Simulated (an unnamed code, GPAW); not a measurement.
# CrTe2 (model structure) sheet: optical absorption

A sheet has no bulk dielectric constant, so the results for CrTe2 (model structure) are given per area. The structure is a model built here, which may or may not match a known phase. The cell is first relaxed with the unnamed code.

Main program and level: GPAW 26.7.0; DFT, LDA, plane-wave PAW (GPAW data sets), scalar-relativistic, RPA, optical limit.

Report form: the programs' logs are mostly left out.

## (1) The starting structure

The cell holds 3 atoms: 2 Te and 1 Cr. Its edges and angles: a = 3.830 Å, b = 3.830 Å, c = 29.995 Å, α = 90.0°, β = 90.0°, γ = 120.0°. All Se replaced by Te in a single layer of CrSe2. Vacuum lies along c. The height across the vacuum is the one that the program set for its solve, not the one typed.

## (2) Relaxation

Spectra hang on bond lengths, so the cell is first brought to its minimum.

This step: DFT, LDA, plane-wave PAW, default files, scalar-relativistic, relaxation (unnamed code).

Contents of input.yaml:

```yaml
crystal:
  lattice:
    - [3.8296735378, 0.0, 0.0]
    - [-1.9148367689, 3.3165945719, 0.0]
    - [0.0, 0.0, 18.85359552]
  atoms:
    - { symbol: Te, position: [0.0, 0.0, 0.5821473] }
    - { symbol: Te, position: [0.6666666667, 0.3333333333, 0.4178527] }
    - { symbol: Cr, position: [0.3333333333, 0.6666666667, 0.5], spin: 3.0 }
  periodic: [true, true, false]
magnetization:
  spin_polarized: true
kpoints:
  mp_grid: { grid: [7, 7, 1] }
scf:
  occupations: { method: fermi_dirac, width: 0.05 }
hamiltonian:
  xc: lda
output:
  forces: true
  stress: true
  write_density: true
  write_potential: true
  elf: true
  volumetric_format: npy
relax:
  f_tol: 0.02
  max_steps: 50
  cell: {}
```

Launch:

```sh
dft run input.yaml --threads 1 --pin off --max-ram 4096MiB --backend cpu --events-out ev --progress --plain --runs-dir out
```

The job ended after 62 s (1 thread of Arm Neoverse V2, shared host; peak memory 0.64 GiB).

With the open boundary the program solves in a cell lengthened to 30.0 Å along the normal; volumes below are of that cell.

Step by step:

```tsv
step	energy less that of the first step (eV)	largest force component (eV/Å)	volume (Å³)
1	0.0000	0.3262	380.98
2	-0.1648	0.4194	349.25
3	-0.1716	0.3050	321.62
4	-0.2046	0.0313	335.82
5	-0.2047	0.0063	335.60
6*	-0.2025	0.0065	335.60
```

Relaxation steps marked * repeat the geometry before them on a plane-wave basis chosen anew for their cell, so energy and pressure can jump there.

The run keeps the 12 symmetry operations that it works with, so distortions that break them were not tested.

```tsv
cell as run	before	after	change
a (Å)	3.830	3.594	-6.1 %
b (Å)	3.830	3.594	-6.1 %
```

The atoms that moved most (Å, along periodic axes as changes of fractional coordinates times the final cell, across vacuum about the mean position):

```tsv
atom	dx	dy	dz	length
Te2	0.000	0.000	-0.068	0.068
Te1	0.000	0.000	0.068	0.068
```

The relaxed structure:

```
Te Cr
1.0
     3.59437    0.00000    0.00000
    -1.79719    3.11282    0.00000
     0.00000    0.00000   29.99509
Te Cr
2 1
Direct
  0.00000 0.00000 0.36817
  0.66667 0.33333 0.26039
  0.33333 0.66667 0.31428
```

The relaxation ends with a largest force component of 0.0065 eV/Å.

## (3) Ground state

The self-consistent density comes first; it also tells whether there is a gap, which decides the occupations and the need for a Drude term.

This step: DFT, LDA, plane-wave PAW (GPAW data sets), scalar-relativistic, ground state (GPAW 26.7.0).

The cell differs from the one that the last finished run ended in (c 29.995 → 18.854 Å).

Contents of gs.py:

```python
from ase import Atoms
from ase.dft.bandgap import bandgap
from gpaw import GPAW, PW, FermiDirac

atoms = Atoms(['Te', 'Te', 'Cr'],
              cell=[[3.594373879423, 0.000000000000, 0.000000000000],
                    [-1.797186939712, 3.112819090280, 0.000000000000],
                    [0.000000000000, 0.000000000000, 18.853595520000]],
              scaled_positions=[[0.000000000000, 1.000000000000, 0.585739297800],
                                [0.666666666667, 0.333333333333, 0.414260702200],
                                [0.333333333333, 0.666666666667, 0.500000000000]],
              pbc=[True, True, False])
atoms.set_initial_magnetic_moments([0.0, 0.0, 3.0])
atoms.calc = GPAW(mode=PW(400), xc='LDA', kpts={'size': (7, 7, 1), 'gamma': True},
                  occupations=FermiDirac(0.05), maxiter=150, txt='gs.txt')
print('energy (eV)', atoms.get_potential_energy())
print('Fermi level (eV)', atoms.calc.get_fermi_level())
print('valence electrons', atoms.calc.get_number_of_electrons())
print('gap (eV)', bandgap(atoms.calc, output=None)[0])
print('direct gap (eV)', bandgap(atoms.calc, direct=True, output=None)[0])
print('moments', atoms.get_magnetic_moments().round(3).tolist())
atoms.calc.write('gs.gpw')
```

Launch:

```sh
OMP_NUM_THREADS=1 python gs.py
```

Read-outs, printed or worked out from the files:

| Property | Result |
| --- | --- |
| energy | -18.28 eV |
| Fermi energy | -1.049 eV |
| electrons | 18 |
| site moments | -0.104, -0.104, 2.365 μB |

There are states at the Fermi level within the smearing, so the occupations stay smeared and the carriers get a Drude term.

## (4) Bands for the response

At the fixed density, many empty bands are solved on the mesh of the response, since the spectrum sums over them.

This step: DFT, LDA, plane-wave PAW (GPAW data sets), scalar-relativistic, bands at fixed density (GPAW 26.7.0).

Contents of nscf.py:

```python
from ase.dft.bandgap import bandgap
from gpaw import GPAW, FermiDirac

calc = GPAW('gs.gpw').fixed_density(kpts={'size': (30, 30, 1), 'gamma': True}, nbands=51, convergence={'bands': 45},
                                    occupations=FermiDirac(0.05), txt='nscf.txt')
print('gap (eV)', bandgap(calc, output=None)[0])
print('direct gap (eV)', bandgap(calc, direct=True, output=None)[0])
print('top band over the Fermi level (eV)', min(calc.get_eigenvalues(kpt=k)[44] for k in range(len(calc.get_ibz_k_points()))) - calc.get_fermi_level())
calc.write('full.gpw', mode='all')
```

Launch:

```sh
OMP_NUM_THREADS=1 python nscf.py
```

## (5) Dielectric function, RPA

Local fields let the induced charge screen the field inside the cell, which as a rule lowers ε, most along directions where the density is uneven.

This step: DFT, LDA, plane-wave PAW (GPAW data sets), scalar-relativistic, RPA, optical limit (GPAW 26.7.0).

Contents of df.py:

```python
from gpaw.response.df import DielectricFunction

df = DielectricFunction('full.gpw', frequencies={'type': 'nonlinear', 'domega0': 0.03, 'omega2': 8},
                        ecut=80,
                        eta=0.2,
                        nbands=45,
                        truncation='2D',
                        rate=0.05,
                        txt='df.txt')
for direction in ['x', 'z']:
    df.get_polarizability(xc='RPA', direction=direction, filename=f'df_{direction}.csv')
```

Launch:

```sh
OMP_NUM_THREADS=1 python df.py
```

Read-outs, printed or worked out from the files:

```
strongest absorbance peak : 15.04 eV
peak absorbance           : 14.01 %
```

The absorbance of the free sheet, E ∥ x has structure finer than the step of the table below, so its rows give means over 0.5 eV, whole bins alone (the curve runs from 0.305 to 15.5 eV). Peaks (eV: height): 2.43: 11.7, 8.39: 11.9, 15.05: 14.0.

Absorbance of the free sheet, E ∥ x against photon energy; means over each step:

```tsv
photon energy (eV)	absorbance of the free sheet, E ∥ x (%)
1.0	6.70
1.5	6.66
2.0	8.05
2.5	11.4
3.0	10.2
3.5	10.1
4.0	9.89
4.5	9.49
5.0	8.66
5.5	6.79
6.0	6.83
6.5	8.39
7.0	9.73
7.5	10.3
8.0	11.1
8.5	11.7
9.0	11.0
9.5	10.5
10.0	9.69
10.5	8.39
11.0	7.61
11.5	7.14
12.0	7.16
12.5	7.65
13.0	8.05
13.5	8.91
14.0	10.6
14.5	12.3
15.0	13.8
```

The Im polarisability per area has structure finer than the step of the table below, so its rows give means over 0.5 eV, whole bins alone (the curve runs from 0.305 to 15.5 eV). Peaks (eV: height): E ∥ x 0.94: 12.3, 2.36: 8.73; E ∥ z 10.88: 1.23, 14.40: 1.90.

The Im polarisability per area by photon energy; means over each step:

```tsv
photon energy (eV)	E ∥ x (Å)	E ∥ z (Å)
1.0	11.4	0.0135
1.5	7.56	0.0234
2.0	6.86	0.0294
2.5	8.13	0.0369
3.0	6.00	0.0358
3.5	5.09	0.0335
4.0	4.33	0.0395
4.5	3.67	0.0463
5.0	2.99	0.0605
5.5	2.09	0.111
6.0	1.92	0.163
6.5	2.22	0.164
7.0	2.42	0.198
7.5	2.42	0.224
8.0	2.46	0.254
8.5	2.47	0.323
9.0	2.18	0.417
9.5	1.95	0.529
10.0	1.69	0.756
10.5	1.37	1.13
11.0	1.18	1.19
11.5	1.05	0.997
12.0	1.01	0.978
12.5	1.04	1.01
13.0	1.06	1.18
13.5	1.14	1.37
14.0	1.33	1.63
14.5	1.53	1.88
15.0	1.69	1.80
```

Table of Re polarisability per area by photon energy:

```tsv
photon energy (eV)	E ∥ x (Å)	E ∥ z (Å)
0.5	-8.93	0.809
1.0	2.30	0.820
1.5	1.35	0.827
2.0	3.52	0.828
2.5	0.724	0.835
3.0	-0.268	0.836
3.5	-0.620	0.859
4.0	-0.636	0.882
4.5	-0.859	0.915
5.0	-1.14	0.952
5.5	-0.839	1.02
6.0	0.0251	0.996
6.5	0.143	1.01
7.0	0.161	1.05
7.5	-0.140	1.09
8.0	-0.166	1.15
8.5	-0.581	1.23
9.0	-0.813	1.29
9.5	-0.875	1.34
10.0	-1.05	1.51
10.5	-0.957	1.29
11.0	-0.855	0.935
11.5	-0.665	0.818
12.0	-0.559	0.904
12.5	-0.447	0.928
13.0	-0.362	1.02
13.5	-0.257	0.938
14.0	-0.278	0.909
14.5	-0.388	0.443
15.0	-0.765	0.0349
15.5	-1.21	-0.311
```

## (6) Summary of results

| Property | Result |
| --- | --- |
| strongest absorbance peak | 15.0 eV |
| peak absorbance | 14.0 % |

What this shows: At this level (LDA, RPA) the CrTe2 sheet is metallic or nearly so and absorbs 10.8 % of green light at normal incidence. In the base run the highest peak of the absorbance, the carriers’ rise at the lowest energies apart, is 14.0 % of normally incident light, at 15.04 eV (E ∥ x, up to 16 eV). The carriers' damping of 0.05 eV is typed, not computed; it shapes the response at the lowest energies. Spin-orbit coupling is left out although heavy atoms are present. The magnetic state comes from one start and need not be the lowest. The sum runs over mesh points, so small or evenly spaced maxima can still be ripples of the mesh. The curves end at 16 eV, about where the summed bands run out. GPAW gives the polarisability directly, with the Coulomb interaction cut off across the sheet. In this version of GPAW the matrix elements of the optical limit are incomplete, which can lower ε − 1 by up to a tenth where first-row anions or d states rule, and shift it by more in d metals. GPAW's carrier term has the form −ωp²/(ω + i·rate)², which damps like twice the rate and fails at low energy, so the curves leave the lowest energies out.

[Machine, clock and banner lines and Python warnings are left out of the logs.]

[Logs are printed without paths, hosts, clocks, repeated set-up lines and the standing remarks that a program may print on its own settings, such as how far it seeks lower states.]

[Hosts, paths, dates, database ids (printed as entryN), source tags and the programs' standing remarks are cut or masked in the printed files.]
